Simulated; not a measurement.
## Effective band structure of VAu4

How much of the parent's band structure survives the superstructure in VAu4? Spin–orbit coupling is left out of the bands unless a step names it.

Calculated with an electronic-structure code; DFT, LDA, plane-wave PAW, default files, scalar-relativistic.

## Step 1: Set-up

Symmetry: I4/m, No. 87, tetragonal system. The conventional cell has a = 6.491 Å, b = 6.491 Å, c = 4.030 Å, α = 90.00°, β = 90.00°, γ = 90.00°. Nearest to Au lie 9 Au at 2.83 to 2.98 Å and 3 V at 2.86 to 2.90 Å. Nearest to V lie 12 Au at 2.86 to 2.90 Å. Farther neighbours are not listed.

As a file:

```cif
data_structure
_symmetry_space_group_name_H-M 'P 1'
_symmetry_Int_Tables_number 1
_cell_length_a 5.0127
_cell_length_b 5.0127
_cell_length_c 5.0127
_cell_angle_alpha 99.299
_cell_angle_beta 99.299
_cell_angle_gamma 132.595
_cell_volume 84.90
loop_
_atom_site_label
_atom_site_type_symbol
_atom_site_fract_x
_atom_site_fract_y
_atom_site_fract_z
_atom_site_occupancy
Au1 Au 0.20474 0.60342 0.80816 1
Au2 Au 0.79526 0.39658 0.19184 1
Au3 Au 0.60342 0.79526 0.39867 1
Au4 Au 0.39658 0.20474 0.60133 1
V5 V 0.00000 0.00000 0.00000 1
```

## Step 2: Unfolding onto the small cell

The supercell folds the bands of 5 small cells together. Projecting each state on the small cell's wave vectors undoes that and gives the initial-state part of what angle-resolved photoemission maps, without matrix elements.

The input, input.yaml:

```yaml
crystal:
  lattice:
    - [-3.2455251747, 3.2455251747, 2.01502802]
    - [3.2455251747, -3.2455251747, 2.01502802]
    - [3.2455251747, 3.2455251747, -2.01502802]
  atoms:
    - { symbol: Au, position: [0.20474355, 0.60341642, 0.80815997] }
    - { symbol: Au, position: [0.79525645, 0.39658358, 0.19184003] }
    - { symbol: Au, position: [0.60341642, 0.79525645, 0.39867287] }
    - { symbol: Au, position: [0.39658358, 0.20474355, 0.60132713] }
    - { symbol: V, position: [0.0, 0.0, 0.0], spin: 2.0 }
magnetization:
  spin_polarized: true
kpoints:
  mp_grid: { grid: [10, 10, 10] }
  band_path:
    path:
      - [[0.0, 0.0, 0.0], [-0.5, 0.5, 0.0], [-0.5, 0.5, 0.5], [0.0, 0.0, 0.0], [-0.346368, -0.346368, 0.346368]]
      - [[-0.653632, 0.346368, 0.653632], [-0.5, 0.5, 0.5]]
      - [[-0.5, 0.5, 0.0], [-0.75, 0.25, 0.25], [-0.5, 0.0, 0.5], [0.0, 0.0, 0.0]]
    npoints: 6
scf:
  occupations: { method: fermi_dirac, width: 0.05 }
  n_extra_bands: 10
hamiltonian:
  xc: lda
  pseudopotentials: { kind: paw }
output:
  forces: true
  stress: true
  dos:
    projected: true
    de: 0.05
    e_range: [-30, 12]
    nscf_kmesh: { grid: [14, 14, 14] }
  fatbands: true
  eigenstates:
    kpoints:
      - [0.0, 0.0, 0.0]
      - [0.08384567, -0.08384567, 0.04192283]
      - [0.16769133, -0.16769133, 0.08384567]
      - [0.251537, -0.251537, 0.1257685]
      - [0.33538267, -0.33538267, 0.16769133]
      - [0.41922833, -0.41922833, 0.20961417]
      # [... 46 more points ...]
      - [-0.07769767, 0.077698, -0.32923533]
      - [-0.03577483, 0.035775, -0.41308067]
    e_range: [-9.0, 4.0]
    unfold: { supercell_matrix: [[2, -1, 0], [-1, 2, -1], [-1, 0, 2]] }
```

The run is started by

```bash
$ dft run input.yaml --threads 4 --pin off --max-ram 10240MiB --backend cpu --events-out ev --progress --plain --runs-dir out
```

Numbers of over 12 decimals in the logs are rounded to 6 here.

What it wrote:

```text
scf.n_extra_bands = 10 over 45 filled bands (N_el = 89.0): the run solves 55 bands
Engine: dft, x86_64-unknown-linux-gnu
Pseudopotentials: kind: paw
Pseudopotential: Au, paw, valence charge 19, recommended cutoff 420 eV (normal), Au.paw
Pseudopotential: V, paw, valence charge 13, recommended cutoff 420 eV (normal), V.paw
Functional definition: SPW92
  exchange = slater_x
  correlation = pw_c
Crystal: 5 atoms, lattice volume = 84.901 Å³
Basis set: ecut = 420 eV, 1671 PW (Γ)
Bands: 55, of which v1, the nominal top of the filled ones, is band 45 counted from 1 (44 counted from 0)
Symmetry: 8 space group operations
Space group: I4/m (ITA 87), of the structure as read, at distance tolerance 4.4e-5 Å
Magnetic group: BNS 87.75 (UNI 735), of the structure as read, at distance tolerance 4.4e-5 Å
k-points: 144 of 1000
Non-local potential: Au, projectors of the file, l = 0: 3, l = 1: 2, l = 2: 2, l = 3: 1
Non-local potential: V, projectors of the file, l = 0: 3, l = 1: 2, l = 2: 3, l = 3: 1
PAW form: soft (Blöchl's): semilocal exchange-correlation on the pseudo side does not see the compensation charge
PAW frozen core: Au, regenerated for the run's functional, and the local potential with it (the file was generated under x = pbe(κ = 0.804, μ = 0.219515), c = pbe(β = 0.066725))
PAW frozen core: V, regenerated for the run's functional, and the local potential with it (the file was generated under x = pbe(κ = 0.804, μ = 0.219515), c = pbe(β = 0.066725))
PAW one-centre angular grid: Au, 590 points (default); XC on 64 Gauss nodes
PAW one-centre angular grid: V, 590 points (default); XC on 64 Gauss nodes
Initial density: superposition of atomic densities (chi_scale 0.1, normalization cell, long waves kept (reshape's long-wave potential 0.00 eV rms))
Starting moments: Σ|m| = 2 μB on 1 of 5 sites
Initial wavefunctions: pseudopotential atomic-orbital guess
Functional: x = slater, c = lda
SCF iter   1: F=—  HF=-54325.402155 eV  |F-HF|=—  |Δ(HF+E_count)|=         —  Δρ=1.01e-1 (↑1.01e-1 ↓7.83e-2)  dr2=4.59e1  dr2_m=3.48e-1  M=2.277 μB ∫|m|=2.555 μB  β_m=0.30  ethr=3.10e-3  ⟨swp⟩=4.9  Hψ=48409  notcnv=0  defer=120
Mixer restart at iter 1: flushing history
preconditioner: auto → Kerker (q_TF=auto, 2.750 Å⁻¹)  [metal: Δε(μ)=0.002 eV  Ē_g=7.603 eV  σ=0.050 eV  W_gap=0.01  n_scr=36 (ndim 8)  ℏωp=28.2 eV  f_vac=0.000  D(μ)=6.12/eV (n_scr^D=62)]
spin=Collinear: Kerker preconditioning applied to the charge; magnetization (m = ρ↑ − ρ↓) channel mixes plain (no charge-response kernel on spin).
SCF iter   2: F=—  HF=-54322.749814 eV  |F-HF|=—  |Δ(HF+E_count)|=    2.65e0  Δρ=4.65e-2 (↑4.65e-2 ↓4.58e-2)  dr2=1.52e1  dr2_m=1.61e-2  M=2.074 μB ∫|m|=2.271 μB  β_m=0.45  ethr=3.10e-3  ⟨swp⟩=2.9  Hψ=29538  notcnv=0  defer=765
SCF iter   3: F=—  HF=-54320.180666 eV  |F-HF|=—  |Δ(HF+E_count)|=    2.57e0  Δρ=1.36e-2 (↑1.36e-2 ↓1.28e-2)  dr2=1.29e0  dr2_m=7.53e-3  M=1.988 μB ∫|m|=2.165 μB  β_m=0.60  ethr=3.10e-3  ⟨swp⟩=3.0  Hψ=26973  notcnv=0  defer=758
SCF iter   4: F=—  HF=-54319.933728 eV  |F-HF|=—  |Δ(HF+E_count)|=   2.47e-1  Δρ=1.73e-2 (↑1.73e-2 ↓5.58e-3)  dr2=2.59e-1  dr2_m=5.77e-2  M=1.754 μB ∫|m|=1.923 μB  β_m=0.61  ethr=1.45e-3  ⟨swp⟩=2.2  Hψ=21162  notcnv=0  defer=733
SCF iter   5: F=—  HF=-54320.073120 eV  |F-HF|=—  |Δ(HF+E_count)|=   1.39e-1  Δρ=1.03e-2 (↑1.03e-2 ↓2.30e-3)  dr2=1.43e-1  dr2_m=1.84e-2  M=1.704 μB ∫|m|=1.866 μB  β_m=0.81  ethr=2.91e-4  ⟨swp⟩=2.1  Hψ=27358  notcnv=0  defer=727
SCF iter   6: F=—  HF=-54320.084614 eV  |F-HF|=—  |Δ(HF+E_count)|=   1.15e-2  Δρ=3.26e-3 (↑3.26e-3 ↓1.25e-3)  dr2=7.31e-3  dr2_m=3.13e-3  M=1.787 μB ∫|m|=1.956 μB  β_m=0.90  ethr=1.61e-4  ⟨swp⟩=2.3  Hψ=30020  notcnv=0  defer=727
SCF iter   7: F=—  HF=-54320.085558 eV  |F-HF|=—  |Δ(HF+E_count)|=   9.44e-4  Δρ=1.40e-3 (↑1.40e-3 ↓3.00e-4)  dr2=2.06e-3  dr2_m=4.33e-4  M=1.791 μB ∫|m|=1.962 μB  β_m=0.95  ethr=8.22e-6  ⟨swp⟩=2.1  Hψ=28082  notcnv=0  defer=707
SCF iter   8: F=—  HF=-54320.085406 eV  |F-HF|=—  |Δ(HF+E_count)|=   1.52e-4  Δρ=2.86e-4 (↑2.86e-4 ↓1.06e-4)  dr2=1.59e-4  dr2_m=1.56e-5  M=1.784 μB ∫|m|=1.955 μB  β_m=0.98  ethr=2.31e-6  ⟨swp⟩=2.0  Hψ=24413  notcnv=0  defer=707
SCF iter   9: F=—  HF=-54320.085383 eV  |F-HF|=—  |Δ(HF+E_count)|=   2.26e-5  Δρ=3.37e-5 (↑3.37e-5 ↓1.68e-5)  dr2=2.61e-6  dr2_m=9.58e-8  M=1.783 μB ∫|m|=1.953 μB  β_m=0.99  ethr=1.78e-7  ⟨swp⟩=1.7  Hψ=16311  notcnv=0  defer=707
SCF iter  10: F=—  HF=-54320.085383 eV  |F-HF|=—  |Δ(HF+E_count)|=   3.65e-7  Δρ=3.21e-5 (↑3.21e-5 ↓7.49e-6)  dr2=1.24e-6  dr2_m=2.21e-7  M=1.782 μB ∫|m|=1.952 μB  β_m=0.98  ethr=2.94e-9  ⟨swp⟩=2.1  Hψ=25852  notcnv=0  defer=707
SCF iter  11: F=—  HF=-54320.085383 eV  |F-HF|=—  |Δ(HF+E_count)|=   8.63e-8  Δρ=5.60e-6 (↑5.60e-6 ↓2.23e-6)  dr2=5.79e-8  dr2_m=5.26e-9  M=1.782 μB ∫|m|=1.952 μB  β_m=0.99  ethr=1.40e-9  ⟨swp⟩=1.9  Hψ=16435  notcnv=0  defer=707
SCF iter  12: F=—  HF=-54320.085383 eV  |F-HF|=—  |Δ(HF+E_count)|=   4.13e-9  Δρ=7.64e-6 (↑7.64e-6 ↓2.16e-6)  dr2=1.22e-7  dr2_m=7.02e-9  M=1.782 μB ∫|m|=1.952 μB  β_m=0.92  ethr=6.51e-11  ⟨swp⟩=1.0  Hψ=15852  notcnv=0  defer=707
SCF iter  13: F=-54320.085383 eV  HF=-54320.085383 eV  |F-HF|=1.47e-9  |Δ(HF+E_count)|=   1.03e-8  Δρ=1.29e-6 (↑1.29e-6 ↓3.00e-7)  dr2=1.72e-9  dr2_m=2.55e-10  M=1.782 μB ∫|m|=1.953 μB  ethr=6.51e-11  ⟨swp⟩=8.8  Hψ=57831  notcnv=0
SCF 1 converged in 13 iterations: F = -54320.085383 eV  dr2 = 1.72e-9
  greatest PAW one-centre occupation: 1.003 electrons in one spin orbital (limit 2), on the Au atom at site 3 (counted from 0), in its partial waves of l = 0
NSCF: frozen V_eff on 51 k-points
NSCF: frozen V_eff on 376 k-points
[...]
SCF converged after 13 iterations
Magnetization: 1.7822 μB (45.3911 up, 43.6089 down)
Absolute magnetization: 1.9626 μB (∫|ρ↑−ρ↓|, with the PAW one-centre terms)
Spin contamination: 0.0847 ħ² per cell (⟨S²⟩ above its minimum at these occupations)
Per-site moments (μB) at R_I (Å): [(0.00285766, 1.168678), (0.00285766, 1.168678), (0.00285766, 1.168678), (0.00285766, 1.168678), (1.669290, 1.180069)]
Free energy (F): -54320.085383 eV
Harris-Foulkes:  -54320.085383 eV  (|F-HF|=1.47e-9)
Internal energy: -54320.043715 eV  (E = F + TS)
E sigma→0 (E₀):  -54320.064549 eV
Entropy (-TS):   -0.041668 eV (-8.334 meV/atom)
Fermi energy:    19.033403 eV
--- Per-component energies (eV) ---
  E_band       = -1092.127054
  E_kinetic    = 2748.724065
  E_local      = -8066.533950  (includes V_loc(G=0)·N_el)
  E_nonlocal   = 282.140056
  E_hartree    = 3435.486196
  E_xc         = -1034.878811
  E_vxc        = -1263.234296  (∫ρ·V_xc dr)
  E_paw        = -38753.357758  (= ΣΔE_a)
  E_vpaw       = -1664.201207  (= ΣTr[D̂ρ^β])
  E_aug_tail   = 0.005615  (compensation charges beyond the density's cutoff)
  E_ewald      = -12934.066148
  E_core_change = 2.437020  (= ΣΔE_core)
  E_smearing   = -0.041668  (= −TS)
  E_closure    = 0.000000  (closes the sum)
  Σ components = -54320.085383   (vs F -54320.085383, Δ=0.00e0)
--- Forces (eV/Å), atoms counted from 1 ---
  atom   1  Au     0.05381304     0.10827788     0.00000000
  atom   2  Au    -0.05381304    -0.10827788    -0.00000000
  atom   3  Au    -0.10827788     0.05381304    -0.00000000
  atom   4  Au     0.10827788    -0.05381304     0.00000000
  atom   5  V      0.00000000    -0.00000000     0.00000000
  max |Σ_I F_I| component: 1.39e-17 eV/Å
--- Stress (GPa, compression-positive) ---
      -11.057494       0.000002       0.000000
       -0.000002     -11.057494       0.000000
        0.000000       0.000000     -11.155591
  P = ⅓ Tr σ = -11.0902 GPa (-110.902 kbar)
--- Band table (eV; the first three rows and the last of 288) ---
  k-point 0 ↑: bands = [... 41 lower, 16.8158, 18.2883, 18.6770, 19.0801, 19.0801, 20.6964, 20.6964, 21.5101, ... 6 higher]
  k-point 1 ↑: bands = [... 41 lower, 16.7972, 18.2368, 18.6696, 19.0639, 19.1183, 20.0802, 20.6939, 21.6512, ... 6 higher]
  k-point 2 ↑: bands = [... 41 lower, 16.7615, 18.1269, 18.6606, 19.0156, 19.2056, 19.4662, 20.6700, 21.5990, ... 6 higher]
  k-point 143 ↓: bands = [... 41 lower, 16.8879, 17.1707, 17.1707, 20.3128, 20.3933, 20.4316, 20.4316, 20.6035, ... 6 higher]
```

Wall time 56 s (4 threads of Intel Xeon Platinum 8488C (Sapphire Rapids), shared host); peak memory 1.6 GiB; 3.1 min of CPU time.

Reading the cycles: dr2 is the Hartree energy of the density residual (eV), the measure of convergence; HF is the Harris–Foulkes estimate of the energy, which meets the free energy F at convergence.

Numbers from this step:

| Property | Result |
| --- | --- |
| free energy | -54320.0854 eV |
| energy at zero smearing | -54320.0645 eV |
| smearing term TS | 0.04167 eV |
| Fermi energy | 19.03 eV |
| magnetization | 1.782 μB |
| absolute magnetization | 1.963 μB |
| site moments | 0.002858, 0.002858, 0.002858, 0.002858, 1.669 μB |
| symmetry operations | 8 |
| pressure | -11.09 GPa |
| zero of energy | Fermi level |
| share of occupied states in no projected shell | 0.0199 of the occupied states in the window |
| DOS at the Fermi level | 4.505 states/eV/cell |

A(k,E), total, spin up over k along the path and E. Zero: Fermi level.

Ten even steps from '0' (0.01 eV⁻¹) to '9' (2.43 eV⁻¹), each cell a mean:
```
000000030021000000000000000002
000000300003000000000003000004
001112500101310000000111001102
112224532222222211123463333455
211115652111211122211221121115
110113023100000111111151011121
000000000001000000011211000000
000033001000100000001211000000
210133222331131121003422222232
122364441222124111222332111244
756962234312223577676222333322
267521013356656733644224333220
765300002212575577565233311200
465100000246768544686545411200
321110000165232544421333578100
434210002534421133111111475300
001352015544401100110001424830
000148995200220000000003100299
000233420000120000003562000014
000200000000010000013000000000
002100000000012000030000000000
003000000000004000220000000000
```
Columns: k along the path (Å⁻¹) from 0 to 6.91 (not evenly spaced); rows upwards: E (eV) from -8.70 to 1.65.

A(k,E), total, spin dn over k along the path and E. Zero: Fermi level.

Ten even steps from '0' (0.01 eV⁻¹) to '9' (2.50 eV⁻¹), each cell a mean:
```
012333431322321100011123122214
321011632123112333222353223458
001003630100110000000110010004
100012231000000011000000100001
000000002000000000000002000010
000002000001000000000160000000
000000000000100000001110000000
100033000000200011000200000000
000133332331131100002522222233
012365652211124101122342111256
756962134312222477676222333321
366420013455546744534224233220
544300002212575455455223311200
465100001256657544686545411200
421110000155232544421332477100
434210003534421133111111475300
001352126543311100110001324841
000147994200220000000004100189
000223220000120000003552000003
000200000000010000023000000000
002100000000012000030000000000
003000000000003000210000000000
```
Columns: k along the path (Å⁻¹) from 0 to 6.91 (not evenly spaced); rows upwards: E (eV) from -8.70 to 1.65.

Electronic bands along the path, in eV, zero at the Fermi level; # counts the bands kept:

```
     point  up #25  up #26  up #27  up #28  down #22  down #23  down #24  down #25
         Γ    0.05    0.05    1.66    1.66     -1.95      0.25      1.02      1.11
   halfway   -0.05    0.22    0.25    1.59     -2.10     -0.25      0.89      0.95
         X   -0.21    0.19    0.33    0.87     -2.32      0.45      0.73      0.88
   halfway   -0.24    0.01    0.28    0.42     -2.32     -1.25     -0.28      0.69
         M    0.12    0.25    0.25    0.34     -2.15     -1.86     -1.86      1.28
   halfway   -0.12   -0.07    0.21    0.66     -2.25     -1.40      0.62      0.86
         Γ    0.05    0.05    1.66    1.66     -1.95      0.25      1.02      1.11
   halfway   -0.45   -0.22    2.24    2.34     -0.48     -0.32     -0.32      0.62
         Z   -0.47    0.05    0.14    0.46     -1.75     -1.61     -1.61     -0.33
jump to Z0   -0.47    0.05    0.14    0.46     -1.75     -1.61     -1.61     -0.33
   halfway   -0.27    0.15    0.25    0.25     -1.81     -1.81     -1.68     -0.13
         M    0.12    0.25    0.25    0.34     -2.15     -1.86     -1.86      1.28
 jump to X   -0.21    0.19    0.33    0.87     -2.32      0.45      0.73      0.88
   halfway   -0.17    0.09    0.11    2.21     -2.33     -0.77      0.23      1.07
         P    0.01    0.22    0.28    0.28     -2.05     -1.95     -1.45      1.12
   halfway   -0.17    0.07    0.13    0.34     -1.89     -1.79     -1.00      0.90
         N   -0.29   -0.16    0.07    0.37     -1.81     -1.07     -0.92      0.79
   halfway   -0.24   -0.19    1.28    1.43     -1.10     -0.43      0.22      0.78
         Γ    0.05    0.05    1.66    1.66     -1.95      0.25      1.02      1.11
```

Of the projections kept (Au s, Au d, V s, V d, not projected), the largest for each band there; the rest of the weight can lie on other orbitals:

```
point    up #25    up #26     up #27              up #28   down #22   down #23   down #24            down #25
    Γ  V d 0.84  V d 0.84  Au s 0.67           Au s 0.67   V d 0.48   V d 0.76   V d 0.91            V d 0.87
    X  V d 0.77  V d 0.83   V d 0.86  not projected 1.00  Au d 1.00   V d 0.73   V d 0.80            V d 0.81
    M  V d 0.88  V d 0.86   V d 0.86            V d 0.76  Au d 0.49  Au d 0.75  Au d 0.75  not projected 1.00
    Γ  V d 0.84  V d 0.84  Au s 0.67           Au s 0.67   V d 0.48   V d 0.76   V d 0.91            V d 0.87
    Z  V s 0.52  V d 0.85   V d 0.88            V d 0.69  Au d 0.66  Au d 0.56  Au d 0.56            V s 0.54
   Z0  V s 0.52  V d 0.85   V d 0.88            V d 0.69  Au d 0.66  Au d 0.56  Au d 0.56            V s 0.54
```

Peaks of A(k,E) at the labelled points: for each region the eleven nearest the zero at most, each over 6 % of that point's highest, and the highest may be left out; weight and spread sum the levels within three half widths or 0.3 eV, so near peaks share levels. Peaks of the spectral function, the first 40 of 63 rows:

```
point  weight on  E (eV)  A (1/eV)  weight near the peak  rms spread of levels (eV)
    Γ      total   -4.12     6.444                 2.108                      0.048
    Γ      total   -3.42     6.438                 2.468                      0.071
    Γ      total    -3.3      6.15                 2.468                      0.071
    Γ      total   -2.44     1.273                 0.319                      0.068
    Γ      total   -1.96     1.046                 0.267                       0.08
    Γ      total   -0.74     1.249                 0.294                          0
    Γ      total   -0.36     1.064                 0.237                          0
    Γ      total    0.06     1.034                 0.471                      0.104
    Γ      total    0.26     1.195                 0.471                      0.104
    Γ      total    1.08     1.478                  0.48                      0.045
    X      total   -6.78     5.604                  3.29                      0.111
    X      total    -6.6      7.65                  3.29                      0.111
    X      total      -3     3.349                 1.606                      0.123
    X      total   -2.82     2.791                 1.766                      0.192
    X      total   -2.52      4.22                 1.538                      0.139
    X      total   -0.48     2.598                 1.132                      0.133
    X      total   -0.22     2.296                 1.132                      0.133
    X      total     0.2     2.248                 1.046                      0.115
    X      total    0.44     2.608                 1.451                      0.204
    X      total    0.88      6.56                 2.501                      0.086
    X      total    1.36     1.916                 0.519                      0.065
    U      total    -2.4     2.603                 0.636                      0.009
    U      total    -1.7     0.765                 0.275                      0.104
    U      total    -1.5     0.677                 0.275                      0.104
    U      total   -1.06     1.126                 0.574                      0.098
    U      total   -0.86     1.652                 0.574                      0.098
    U      total   -0.26     1.644                 0.776                      0.129
    U      total   -0.06     1.144                 0.559                      0.097
    U      total    0.42     0.537                  0.11                          0
    U      total    1.08     1.104                 0.494                      0.127
    U      total     1.3     0.848                 0.418                      0.136
    K      total   -2.82     3.144                 0.864                      0.035
    K      total   -2.22     4.373                 1.101                       0.02
    K      total   -0.96     0.458                 0.144                      0.131
    K      total   -0.68     0.366                 0.292                      0.223
    K      total   -0.44      0.77                 0.355                      0.146
    K      total   -0.26     0.808                 0.305                      0.097
    K      total    0.28      1.69                  0.62                      0.111
    K      total    0.48     0.821                 0.701                      0.184
    K      total     0.7     0.961                 0.309                      0.104
```

[end of part 1 of 2]

[Logs are printed without paths, hosts, clocks, repeated set-up lines and the standing remarks that a program may print on its own settings, such as how far it seeks lower states.]

[Hosts, paths, dates, database ids (printed as entryN), source tags and the programs' standing remarks are cut or masked in the printed files.]

[Maps of the electrostatic potential energy from the program leave out the sawtooth potential of an applied field or a dipole correction, so their vacuum need not be flat; work functions include it.]
